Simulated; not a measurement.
## Which way do the moments of EuMnBi2 point?

Spin–orbit coupling ties the moments of EuMnBi2 to the lattice. Along which direction, and how strongly?

Calculated with an electronic-structure code; LDA with U = 6 eV on Eu f; plane-wave spin-polarised DFT, collinear, default PAW files, self-consistent single point.

In doubt: warnings of the run leave room for a lower electronic state (step 2), so energies may not be the lowest and differences between runs may mislead.

## (1) Set-up

It takes space group I4/mmm (No. 139, tetragonal). The conventional cell has a = 4.636 Å, b = 4.636 Å, c = 21.542 Å, α = 90.00°, β = 90.00°, γ = 90.00°. Nearest to Eu lie 8 Bi at 3.45 to 3.47 Å and 4 Mn at 3.66 Å. Mn has 4 Bi at 2.87 Å and 4 Mn at 3.28 Å and 4 Eu at 3.66 Å nearest. Nearest to Bi lie 4 Bi at 3.28 Å and 4 Eu at 3.45 Å. Nearest to Bi lie 4 Mn at 2.87 Å and 4 Eu at 3.47 Å. Farther neighbours are not listed.

## (2) Self-consistent state

The anisotropy is taken about the ferromagnetic state from the start «ferro ++++», the lowest with moments of 1 typed order that finished (3 did not); other orders were not tried. Wavevectors q are in fractions of the reciprocal vectors of the smallest cell of the crystal, not of the conventional one.

Input file input.yaml:

```yaml
crystal:
  lattice:
    - [-2.318184, 2.318184, 10.77109]
    - [2.318184, -2.318184, 10.77109]
    - [2.318184, 2.318184, -10.77109]
  atoms:
    - { symbol: Eu, position: [0.881386, 0.881386, 0.0], spin: 7.0 }
    - { symbol: Eu, position: [0.118614, 0.118614, 0.0], spin: 7.0 }
    - { symbol: Mn, position: [0.75, 0.25, 0.5], spin: 3.5 }
    - { symbol: Mn, position: [0.25, 0.75, 0.5], spin: 3.5 }
    - { symbol: Bi, position: [0.0, 0.5, 0.5] }
    - { symbol: Bi, position: [0.5, 0.0, 0.5] }
    - { symbol: Bi, position: [0.671681, 0.671681, 0.0] }
    - { symbol: Bi, position: [0.328319, 0.328319, 0.0] }
magnetization:
  spin_polarized: true
kpoints:
  mp_grid: { grid: [14, 14, 14] }
hamiltonian:
  xc: lda
  hubbard: { sites: [{ species: Eu, l: f, u_eff: 6.0 }] }
scf:
  occupations: { method: fermi_dirac, width: 0.05 }
checkpoint:
  write: ground.run
  compress: false
  write_wavefunctions: false
  write_every: 100000
```

On the command line:

```bash
dft run input.yaml --threads 8 --pin off --max-ram 15360MiB --backend cpu --events-out ev --progress --plain --runs-dir out
```

Numbers of over 12 decimals in the logs are rounded to 6 here.

Output:

```text
basis.fft_grid_basis auto: the FFT boxes are laid along the combinations [[1, 0, 1], [0, 1, 1], [0, 0, 1]] of the cell's own vectors, 4.636, 4.636 and 11.259 Å long. The dense box has 32×32×80 points. Along the cell's own vectors, as sized, it would have 80×80×80, 6.25 times as many. Of the 16 symmetry operations that the crystal satisfies within crystal.symmetry.tolerance (time reversal apart; of a slab, those that  [...]
Eu: projections on atomic orbitals take those of the free atom [Kr 4d10] 4f7 5s2 5p6 5d0 6s2, of charge +0.00 (hamiltonian.pseudopotentials.projection_atoms); the dataset's partial waves leave at most 1.0e-3 of an orbital's norm unspanned inside its sphere
Mn: projections on atomic orbitals take those of the free atom [Ne] 3s2 3p6 3d5 4s2, of charge +0.00 (hamiltonian.pseudopotentials.projection_atoms); the dataset's partial waves leave at most 9.0e-7 of an orbital's norm unspanned inside its sphere
Bi: projections on atomic orbitals take those of the free atom [Xe 4f14] 5d10 6s2 6p3, of charge +0.00 (hamiltonian.pseudopotentials.projection_atoms); the dataset's partial waves leave at most 4.7e-5 of an orbital's norm unspanned inside its sphere
Engine: dft, aarch64-unknown-linux-gnu
Pseudopotentials: kind: paw
Pseudopotential: Eu, paw, valence charge 17, recommended cutoff 420 eV (normal), Eu.paw
Pseudopotential: Mn, paw, valence charge 15, recommended cutoff 420 eV (normal), Mn.paw
Pseudopotential: Bi, paw, valence charge 15, recommended cutoff 420 eV (normal), Bi.paw
Functional definition: SPW92
  exchange = slater_x
  correlation = pw_c
Crystal: 8 atoms, lattice volume = 231.534 Å³
Basis set: ecut = 420 eV, 4523 PW (Γ), FFT grids on a1+a3, a2+a3, a3
Bands: 87, of which v1, the nominal top of the filled ones, is band 62 counted from 1 (61 counted from 0)
Symmetry: 16 space group operations
Space group: I4/mmm (ITA 139), of the structure as read, at distance tolerance 6.1e-5 Å
Magnetic group: BNS 139.531 (UNI 1191), of the structure as read, at distance tolerance 6.1e-5 Å
k-points: 244 of 2744
Non-local potential: Eu, projectors of the file, l = 0: 3, l = 1: 2, l = 2: 2, l = 3: 3
Non-local potential: Mn, projectors of the file, l = 0: 3, l = 1: 2, l = 2: 3, l = 3: 1
Non-local potential: Bi, projectors of the file, l = 0: 2, l = 1: 2, l = 2: 2, l = 3: 2
PAW form: soft (Blöchl's): semilocal exchange-correlation on the pseudo side does not see the compensation charge
PAW frozen core: Eu, regenerated for the run's functional, and the local potential with it (the file was generated under x = pbe(κ = 0.804, μ = 0.219515), c = pbe(β = 0.066725))
PAW frozen core: Mn, regenerated for the run's functional, and the local potential with it (the file was generated under x = pbe(κ = 0.804, μ = 0.219515), c = pbe(β = 0.066725))
PAW frozen core: Bi, regenerated for the run's functional, and the local potential with it (the file was generated under x = pbe(κ = 0.804, μ = 0.219515), c = pbe(β = 0.066725))
PAW one-centre angular grid: Eu, 590 points (default); XC on 64 Gauss nodes
PAW one-centre angular grid: Mn, 590 points (default); XC on 64 Gauss nodes
PAW one-centre angular grid: Bi, 590 points (default); XC on 64 Gauss nodes
Initial density: superposition of atomic densities (chi_scale 0.1, normalization cell)
Starting moments: Σ|m| = 7 μB on 2 of 8 sites
Initial wavefunctions: pseudopotential atomic-orbital guess
Functional: x = slater, c = lda
SCF iter   1: F=—  HF=-73155.922469 eV  |F-HF|=—  |Δ(HF+E_count)|=         —  Δρ=5.91e-2 (↑4.49e-2 ↓5.91e-2)  dr2=4.18e1  dr2_m=1.57e0  M=19.491 μB ∫|m|=19.856 μB  β_m=0.30  ethr=3.10e-3  ⟨swp⟩=6.1  Hψ=155042  notcnv=0  defer=218
preconditioner: auto → Kerker (q_TF=auto, 2.459 Å⁻¹)  [metal: Δε(μ)=0.001 eV  Ē_g=15.924 eV  σ=0.050 eV  W_gap=0.01  n_scr=60 (ndim 8)  ℏωp=24.9 eV  f_vac=0.000  D(μ)=9.03/eV (n_scr^D=68)]
[...]
spin=Collinear: Kerker preconditioning applied to the charge; magnetization (m = ρ↑ − ρ↓) channel mixes plain (no charge-response kernel on spin).
[...]
SCF iter  14: F=—  HF=-73157.837924 eV  |F-HF|=—  |Δ(HF+E_count)|=   3.59e-2  Δρ=2.02e-2 (↑2.02e-2 ↓1.40e-2)  dr2=2.08e-1  dr2_m=6.19e-1  M=6.777 μB ∫|m|=21.744 μB  β_m=0.29  ethr=4.03e-5  ⟨swp⟩=1.8  Hψ=46565  notcnv=0  defer=6336
SCF iter  15: F=—  HF=-73157.831007 eV  |F-HF|=—  |Δ(HF+E_count)|=   6.92e-3  Δρ=2.02e-2 (↑2.02e-2 ↓1.32e-2)  dr2=2.61e-1  dr2_m=5.86e-1  M=6.849 μB ∫|m|=21.704 μB  β_m=0.44  ethr=4.03e-5  ⟨swp⟩=2.0  Hψ=63270  notcnv=0  defer=6343
SCF iter  16: F=—  HF=-73157.912647 eV  |F-HF|=—  |Δ(HF+E_count)|=   8.16e-2  Δρ=1.60e-2 (↑1.60e-2 ↓9.77e-3)  dr2=2.92e-1  dr2_m=3.48e-1  M=6.578 μB ∫|m|=21.925 μB  β_m=0.60  ethr=4.03e-5  ⟨swp⟩=2.0  Hψ=49834  notcnv=0  defer=6343
SCF iter  17: F=—  HF=-73157.859323 eV  |F-HF|=—  |Δ(HF+E_count)|=   5.33e-2  Δρ=1.61e-2 (↑1.61e-2 ↓1.28e-2)  dr2=1.06e-1  dr2_m=4.37e-1  M=6.805 μB ∫|m|=21.752 μB  β_m=0.46  ethr=4.03e-5  ⟨swp⟩=1.8  Hψ=46249  notcnv=0  defer=6345
SCF iter  18: F=—  HF=-73157.855725 eV  |F-HF|=—  |Δ(HF+E_count)|=   3.60e-3  Δρ=1.60e-2 (↑1.60e-2 ↓1.31e-2)  dr2=8.90e-2  dr2_m=4.44e-1  M=6.825 μB ∫|m|=21.734 μB  β_m=0.04  ethr=4.03e-5  ⟨swp⟩=1.5  Hψ=45209  notcnv=0  defer=6343
SCF iter  19: F=—  HF=-73157.908339 eV  |F-HF|=—  |Δ(HF+E_count)|=         —  Δρ=1.88e-2 (↑1.88e-2 ↓9.13e-3)  dr2=4.79e-1  dr2_m=4.09e-1  M=6.609 μB ∫|m|=21.906 μB  ethr=4.03e-5  ⟨swp⟩=2.8  Hψ=59996  notcnv=0  defer=6358
Mixer restart at iter 19: flushing history
SCF iter  20: F=—  HF=-73157.997004 eV  |F-HF|=—  |Δ(HF+E_count)|=         —  Δρ=3.21e-6 (↑3.21e-6 ↓3.20e-6)  dr2=1.33e-7  dr2_m=8.87e-10  M=21.991 μB ∫|m|=22.502 μB  β_m=0.35  ethr=5.26e-10  ⟨swp⟩=3.0  Hψ=106686  notcnv=0  defer=1
SCF iter  21: F=—  HF=-73157.997004 eV  |F-HF|=—  |Δ(HF+E_count)|=   6.55e-9  Δρ=2.35e-6 (↑1.18e-6 ↓2.35e-6)  dr2=6.63e-8  dr2_m=2.25e-9  M=21.991 μB ∫|m|=22.502 μB  β_m=0.33  ethr=1.08e-10  ⟨swp⟩=1.9  Hψ=54016  notcnv=0  defer=1
SCF iter  22: F=-73157.997004 eV  HF=-73157.997004 eV  |F-HF|=1.30e-8  |Δ(HF+E_count)|=   2.24e-9  Δρ=1.21e-6 (↑1.21e-6 ↓9.19e-7)  dr2=2.43e-8  dr2_m=5.19e-10  M=21.991 μB ∫|m|=22.502 μB  ethr=5.35e-11  ⟨swp⟩=1.5  Hψ=95425  notcnv=0
SCF 1 converged in 22 iterations: F = -73157.997004 eV  dr2 = 2.43e-8
[...]
WARN: an SCF from ferrimagnetic starting moments (7.00, 7.00, -3.79, 3.79, 0.00, 0.00, 0.00, 0.00 Bohr magnetons, atom by atom) was not made, by what the run has read of turns of its moments that order reads lower: the deck asks for what bars it, or types moments that do (magnetization.spin_polarized, in the input reference, names some of the keys), or the run goes by scf.lower_state_search: light, the default, which as a rule tries one only behind a close that has lost an order of both signs, or on which an open d or half-filled 4f shell of a PAW file has lost a moment that was set nearer to Hund's than to what is left; [rest of the remark cut]
SCF converged after 33 iterations (11 of them in the search for the orbital order of the open f shells)
Magnetization: 21.9910 μB (72.9955 up, 51.0045 down)
Absolute magnetization: 22.5129 μB (∫|ρ↑−ρ↓|, with the PAW one-centre terms)
Spin contamination: 0.3756 ħ² per cell (⟨S²⟩ above its minimum at these occupations)
Per-site moments (μB) at R_I (Å): [(6.955468, 1.423158), (6.955468, 1.423158), (3.801208, 1.182695), (3.801208, 1.182695), (-0.042457, 1.352343), (-0.042457, 1.352343), (-0.051634, 1.182695), (-0.051634, 1.182695)]
Free energy (F): -73157.997004 eV
Harris-Foulkes:  -73157.997004 eV  (|F-HF|=1.30e-8)
Internal energy: -73157.943235 eV  (E = F + TS)
E sigma→0 (E₀):  -73157.970119 eV
Entropy (-TS):   -0.053769 eV (-6.721 meV/atom)
Fermi energy:    10.798023 eV
--- Per-component energies (eV) ---
  E_band       = -986.886300
  E_kinetic    = 2519.225501
  E_local      = -15270.101885  (includes V_loc(G=0)·N_el)
  E_nonlocal   = 3732.167438
  E_hartree    = 5787.242430
  E_xc         = -1169.950069
  E_vxc        = -1262.781707  (∫ρ·V_xc dr)
  E_hubbard    = 0.229389  (on-site DFT+U / exact-exchange correction)
  E_vhub       = -41.419138  (the Hubbard potential's part of the band-sum identity)
  E_paw        = -56295.146023  (= ΣΔE_a)
  E_vpaw       = -2238.460753  (= ΣTr[D̂ρ^β])
  E_aug_tail   = -0.002141  (compensation charges beyond the density's cutoff)
  E_ewald      = -12464.626018
  E_core_change = 3.018144  (= ΣΔE_core)
  E_smearing   = -0.053769  (= −TS)
  E_closure    = -0.000000  (closes the sum)
  Σ components = -73157.997004   (vs F -73157.997004, Δ=0.00e0)
Occupation matrices written to <dir>
```

The job ended after 5.2 min (8 threads of Arm Neoverse V2, shared host; peak memory 9.5 GiB; 40 min of CPU time).

Site moment by atom:

```csv
atom,site moment (μB)
Eu1,6.96
Eu2,6.96
Mn3,3.80
Mn4,3.80
Bi5,-0.04
Bi6,-0.04
Bi7,-0.05
Bi8,-0.05
```

## (3) Anisotropy on a 14×14×14 mesh

Without spin–orbit coupling the computed energy does not depend on the moments' direction. This run adds it in second variation and turns the moments along several directions.

input.yaml: that of step 2 with these lines changed.

```diff
@@ -8,4 +8,4 @@
     - { symbol: Eu, position: [0.118614, 0.118614, 0.0], spin: 7.0 }
-    - { symbol: Mn, position: [0.75, 0.25, 0.5], spin: 3.5 }
-    - { symbol: Mn, position: [0.25, 0.75, 0.5], spin: 3.5 }
+    - { symbol: Mn, position: [0.75, 0.25, 0.5], spin: 3.8 }
+    - { symbol: Mn, position: [0.25, 0.75, 0.5], spin: 3.8 }
     - { symbol: Bi, position: [0.0, 0.5, 0.5] }
@@ -23,6 +23,9 @@
   occupations: { method: fermi_dirac, width: 0.05 }
+  lower_state_search: "off"
+output:
+  eigenstates:
+    nscf_kmesh: { grid: [14, 14, 14] }
+    top_band: c186
+    magnetocrystalline_anisotropy: {}
 checkpoint:
-  write: ground.run
-  compress: false
-  write_wavefunctions: false
-  write_every: 100000
+  read: ground.run
```

Output:

```text
Warning: checkpoint.read: spin seed differs: saved …, current …; the loaded state replaces the seed-built initial guess (but the starting_ns of a DFT+U solve that opens without the state's occupation matrices), so the run may converge into the producing seed's basin, or, where the symmetry group that follows from this deck's starting moments and starting_ns does not hold the saved magnetisation, lose that magnetisation at its first build. Where atoms have moved since the state was saved, this difference can also decide whether moments are moved with them. A self-consistent run of this deck without the state starts from its starting moments and, under a DFT+U term, its starting_ns
[...]
Crystal: 8 atoms, lattice volume = 231.534 Å³
Basis set: ecut = 420 eV, 4523 PW (Γ), FFT grids on a1+a3, a2+a3, a3
Bands: 88, of which v1, the nominal top of the filled ones, is band 62 counted from 1 (61 counted from 0)
[... 1 set-up line left out ...]
[...]
k-points: 244 of 2744
[...]
SCF iter   1: F=—  HF=-73157.996975 eV  |F-HF|=—  |Δ(HF+E_count)|=         —  Δρ=1.11e-6 (↑1.11e-6 ↓1.00e-6)  dr2=2.54e-8  dr2_m=4.79e-10  M=21.991 μB ∫|m|=22.502 μB  β_m=0.30  ethr=1.90e-7  ⟨swp⟩=4.0  Hψ=311312  notcnv=0
eigensolver tolerance schedule: the retry pair's looser diagonalisation over-reported the residual by 9297.35 of it (diagonalisation noise at 1.33 of the residual, at the tolerance the schedule requests for it); recorded, not acted on — ethr = c·dr2/N_el stays at c = 1.0e-1
[...]
SCF iter   2: F=—  HF=-73157.997004 eV  |F-HF|=—  |Δ(HF+E_count)|=   2.90e-5  Δρ=1.04e-6 (↑1.04e-6 ↓8.11e-7)  dr2=1.94e-8  dr2_m=4.11e-10  M=21.991 μB ∫|m|=22.502 μB  β_m=0.65  ethr=2.05e-11  ⟨swp⟩=10.2  Hψ=208436  notcnv=0
SCF iter   3: F=-73157.997004 eV  HF=-73157.997004 eV  |F-HF|=3.52e-8  |Δ(HF+E_count)|=  8.15e-10  Δρ=1.65e-6 (↑1.02e-6 ↓1.65e-6)  dr2=3.81e-8  dr2_m=4.80e-10  M=21.991 μB ∫|m|=22.502 μB  ethr=1.56e-11  ⟨swp⟩=1.4  Hψ=97072  notcnv=0
SCF 1 converged in 3 iterations: F = -73157.997004 eV  dr2 = 3.81e-8
[...]
NSCF: frozen V_eff on 244 k-points
Magnetocrystalline anisotropy: 0 of 244 k-points coupled
Magnetocrystalline anisotropy: 17 of 244 k-points coupled
[...]
Magnetocrystalline anisotropy: 244 of 244 k-points coupled
WARN: this result may not be the lowest state: it starts from a saved state, and a run that led to that state saw a lower one. See that run's warnings
SCF converged after 3 iterations
Magnetization: 21.9911 μB (72.9955 up, 51.0045 down)
Absolute magnetization: 22.5130 μB (∫|ρ↑−ρ↓|, with the PAW one-centre terms)
[...]
Per-site moments (μB) at R_I (Å): [(6.955470, 1.423158), (6.955470, 1.423158), (3.801231, 1.182695), (3.801231, 1.182695), (-0.042457, 1.352343), (-0.042457, 1.352343), (-0.051633, 1.182695), (-0.051633, 1.182695)]
Free energy (F): -73157.997004 eV
[...]
Internal energy: -73157.943235 eV  (E = F + TS)
E sigma→0 (E₀):  -73157.970119 eV
Entropy (-TS):   -0.053769 eV (-6.721 meV/atom)
Fermi energy:    10.798044 eV
[...]
--- Band table (eV; the first three rows and the last of 488) ---
  k-point 0 ↑: bands = [... 58 lower, 8.7717, 8.7763, 8.7802, 8.8025, 8.8025, 8.8654, 8.8897, 8.9881, ... 22 higher]
  k-point 1 ↑: bands = [... 58 lower, 8.7750, 8.7799, 8.7921, 8.7984, 8.8013, 8.8629, 8.8712, 8.9885, ... 22 higher]
  k-point 2 ↑: bands = [... 58 lower, 8.7763, 8.7769, 8.7775, 8.7949, 8.8173, 8.8215, 8.8733, 8.8770, ... 22 higher]
  k-point 243 ↓: bands = [... 58 lower, 13.2369, 13.2474, 13.2474, 13.5107, 13.7817, 14.1872, 14.3682, 14.3682, ... 22 higher]
Occupation matrices written to <dir>
```

It took 7.4 min on 8 threads; peak memory 9.3 GiB; 56 min of CPU time.

Numbers from this step:

```yaml
free_energy: -73157.9970 eV
magnetization: 21.99 μB
symmetry_operations: 16
final_state: ferromagnetic
electrons_in_the_hubbard_shells: 6.980, 6.980 electrons
kernel_scale: 1.006
goldstone_residual: 0.01189
uniaxial_constants_k1_k2: -0.08160, 0.9625 meV
k1_k2_by_tetrahedra: -1.304, 1.530 meV
```

Force theorem, second variation; meV a cell from the first direction. Anisotropy, by row:

```csv
x,y,z,energy (meV),energy tetrahedra (meV),beyond first order (meV),spread (meV),spread tetrahedra (meV),on atom Eu1 (meV),on atom Eu2 (meV),on atom Mn3 (meV),on atom Mn4 (meV),on atom Bi5 (meV)
0,0,1,0,0,0.2984,0,0,0,0,0,0,0
-0.7071,0.7071,0,1.137,0.6801,0.2934,2.226,4.954,0.5434,0.5434,0.7704,0.7704,-0.872
-1,0,0,0.6246,-0.2289,0.3014,2.347,4.979,0.525,0.525,0.7658,0.7658,-1.032
-0.5,0.5,0.7071,0.2639,-0.1561,0.2977,1.109,2.309,0.2705,0.2705,0.3727,0.3727,-0.4912
```

Energies count from the first direction. The columns «spread» are the scatter between sub-meshes. A cell here is the cell of the run, with 8 atoms. «Beyond first order» is the run's estimate of what its approximation leaves out. The last columns give the parts found on single atoms (the first five of 8), which need not add up to the whole.

The directions spread over 1.14 meV a cell, the easiest of those tried, (0.00, 0.00, 1.00), lying 0° from the conventional c axis. The largest of the run's measures of uncertainty (scatter between sub-meshes where computed, gap between the sums, terms beyond first order) is 4.98 meV.

## (4) Anisotropy on a 10×10×10 mesh

Differences of this size are sensitive to the sampling, so the pass is repeated on another mesh.

input.yaml: that of step 3 with these lines changed.

```diff
@@ -26,3 +26,3 @@
   eigenstates:
-    nscf_kmesh: { grid: [14, 14, 14] }
+    nscf_kmesh: { grid: [10, 10, 10] }
     top_band: c186
```

Output:

```text
[...]
Crystal: 8 atoms, lattice volume = 231.534 Å³
Basis set: ecut = 420 eV, 4523 PW (Γ), FFT grids on a1+a3, a2+a3, a3
Bands: 88, of which v1, the nominal top of the filled ones, is band 62 counted from 1 (61 counted from 0)
[... 1 set-up line left out ...]
[...]
k-points: 244 of 2744
[...]
SCF iter   3: F=-73157.997004 eV  HF=-73157.997004 eV  |F-HF|=3.52e-8  |Δ(HF+E_count)|=  8.15e-10  Δρ=1.65e-6 (↑1.02e-6 ↓1.65e-6)  dr2=3.81e-8  dr2_m=4.80e-10  M=21.991 μB ∫|m|=22.502 μB  ethr=1.56e-11  ⟨swp⟩=1.4  Hψ=97072  notcnv=0
SCF 1 converged in 3 iterations: F = -73157.997004 eV  dr2 = 3.81e-8
[...]
Magnetocrystalline anisotropy: 0 of 102 k-points coupled
Magnetocrystalline anisotropy: 17 of 102 k-points coupled
[...]
Magnetocrystalline anisotropy: 102 of 102 k-points coupled
[...]
SCF converged after 3 iterations
Magnetization: 21.9911 μB (72.9955 up, 51.0045 down)
Absolute magnetization: 22.5130 μB (∫|ρ↑−ρ↓|, with the PAW one-centre terms)
[...]
Per-site moments (μB) at R_I (Å): [(6.955470, 1.423158), (6.955470, 1.423158), (3.801231, 1.182695), (3.801231, 1.182695), (-0.042457, 1.352343), (-0.042457, 1.352343), (-0.051633, 1.182695), (-0.051633, 1.182695)]
Free energy (F): -73157.997004 eV
[...]
Internal energy: -73157.943235 eV  (E = F + TS)
E sigma→0 (E₀):  -73157.970119 eV
Entropy (-TS):   -0.053769 eV (-6.721 meV/atom)
Fermi energy:    10.798044 eV
[...]
--- Band table (eV; the first three rows and the last of 488) ---
  k-point 0 ↑: bands = [... 58 lower, 8.7717, 8.7763, 8.7802, 8.8025, 8.8025, 8.8654, 8.8897, 8.9881, ... 22 higher]
  k-point 1 ↑: bands = [... 58 lower, 8.7750, 8.7799, 8.7921, 8.7984, 8.8013, 8.8629, 8.8712, 8.9885, ... 22 higher]
  k-point 2 ↑: bands = [... 58 lower, 8.7763, 8.7769, 8.7775, 8.7949, 8.8173, 8.8215, 8.8733, 8.8770, ... 22 higher]
  k-point 243 ↓: bands = [... 58 lower, 13.2369, 13.2474, 13.2474, 13.5107, 13.7817, 14.1872, 14.3682, 14.3682, ... 22 higher]
Occupation matrices written to <dir>
```

The job ended after 3.7 min (8 threads; peak memory 8.1 GiB; 28 min of CPU time).

This step gave:

| Quantity | Value |
| --- | --- |
| free energy | -73157.9970 eV |
| magnetization | 21.99 μB |
| symmetry operations | 16 |
| final state | ferromagnetic |
| electrons in the Hubbard shells | 6.980, 6.980 electrons |
| kernel scale | 1.006 |
| Goldstone residual | 0.01191 |
| uniaxial constants K1, K2 | 0.4662, 0.8488 meV |
| K1, K2 by tetrahedra | 0.03215, 0.8301 meV |

Force theorem, second variation; meV a cell from the first direction. Anisotropy, by row:

```csv
x,y,z,energy (meV),energy tetrahedra (meV),beyond first order (meV),spread (meV),spread tetrahedra (meV),on atom Eu1 (meV),on atom Eu2 (meV),on atom Mn3 (meV),on atom Mn4 (meV),on atom Bi5 (meV)
0,0,1,0,0,0.3033,0,0,0,0,0,0,0
-0.7071,0.7071,0,1.493,1.086,0.2945,3.418,7.324,0.5439,0.5439,0.7895,0.7895,-0.4094
-1,0,0,1.137,0.6388,0.3061,3.025,4.706,0.5266,0.5266,0.7821,0.7821,-0.2016
-0.5,0.5,0.7071,0.4899,0.2795,0.302,1.895,3.734,0.273,0.273,0.3828,0.3828,-0.2016
```

The directions spread over 1.49 meV a cell, the easiest of those tried, (0.00, 0.00, 1.00), lying 0° from the conventional c axis. The largest of the run's measures of uncertainty (scatter between sub-meshes where computed, gap between the sums, terms beyond first order) is 7.32 meV.

## (5) The meshes together

```csv
mesh,range of energies (meV a cell),"easiest, from c (°)",time
10×10×10,1.49,0,3.7 min
14×14×14,1.14,0,7.4 min
```

## (6) Results

```json
{"spread of the directions' energies": "1.14 meV a cell", "largest measure of uncertainty": "4.98 meV"}
```

What this shows: The easy direction is not determined: the directions spread over 1.14 meV a cell, while its error estimate, its scatter between sub-meshes or the gap between its two sums reaches 4.98 meV. Between the last two meshes the direction of the smeared sum stays and the size goes from 1.49 to 1.14 meV, so the size is not converged. The sum by tetrahedra picks another easy direction than the smeared sum on 14×14×14.

What this leaves open: The dipole–dipole energy is not included. The cell is a computed entry of a database, at its computed volume; whether it is the phase that this substance takes at low temperature was not checked, so the results belong to this structure alone. The 4f shell is half filled, so it carries no orbital moment to first order.

[Logs and program files are shortened in this print: banners, set-up blocks, solver, clock and traceback lines can be left out without a mark of their own.]

[Logs are printed without paths, hosts, clocks, repeated set-up lines and the standing remarks that a program may print on its own settings, such as how far it seeks lower states.]

[Hosts, paths, dates, database ids (printed as entryN), source tags and the programs' standing remarks are cut or masked in the printed files.]

[Where a cell is said to come from a database of computed structures, the database is the Materials Project.]
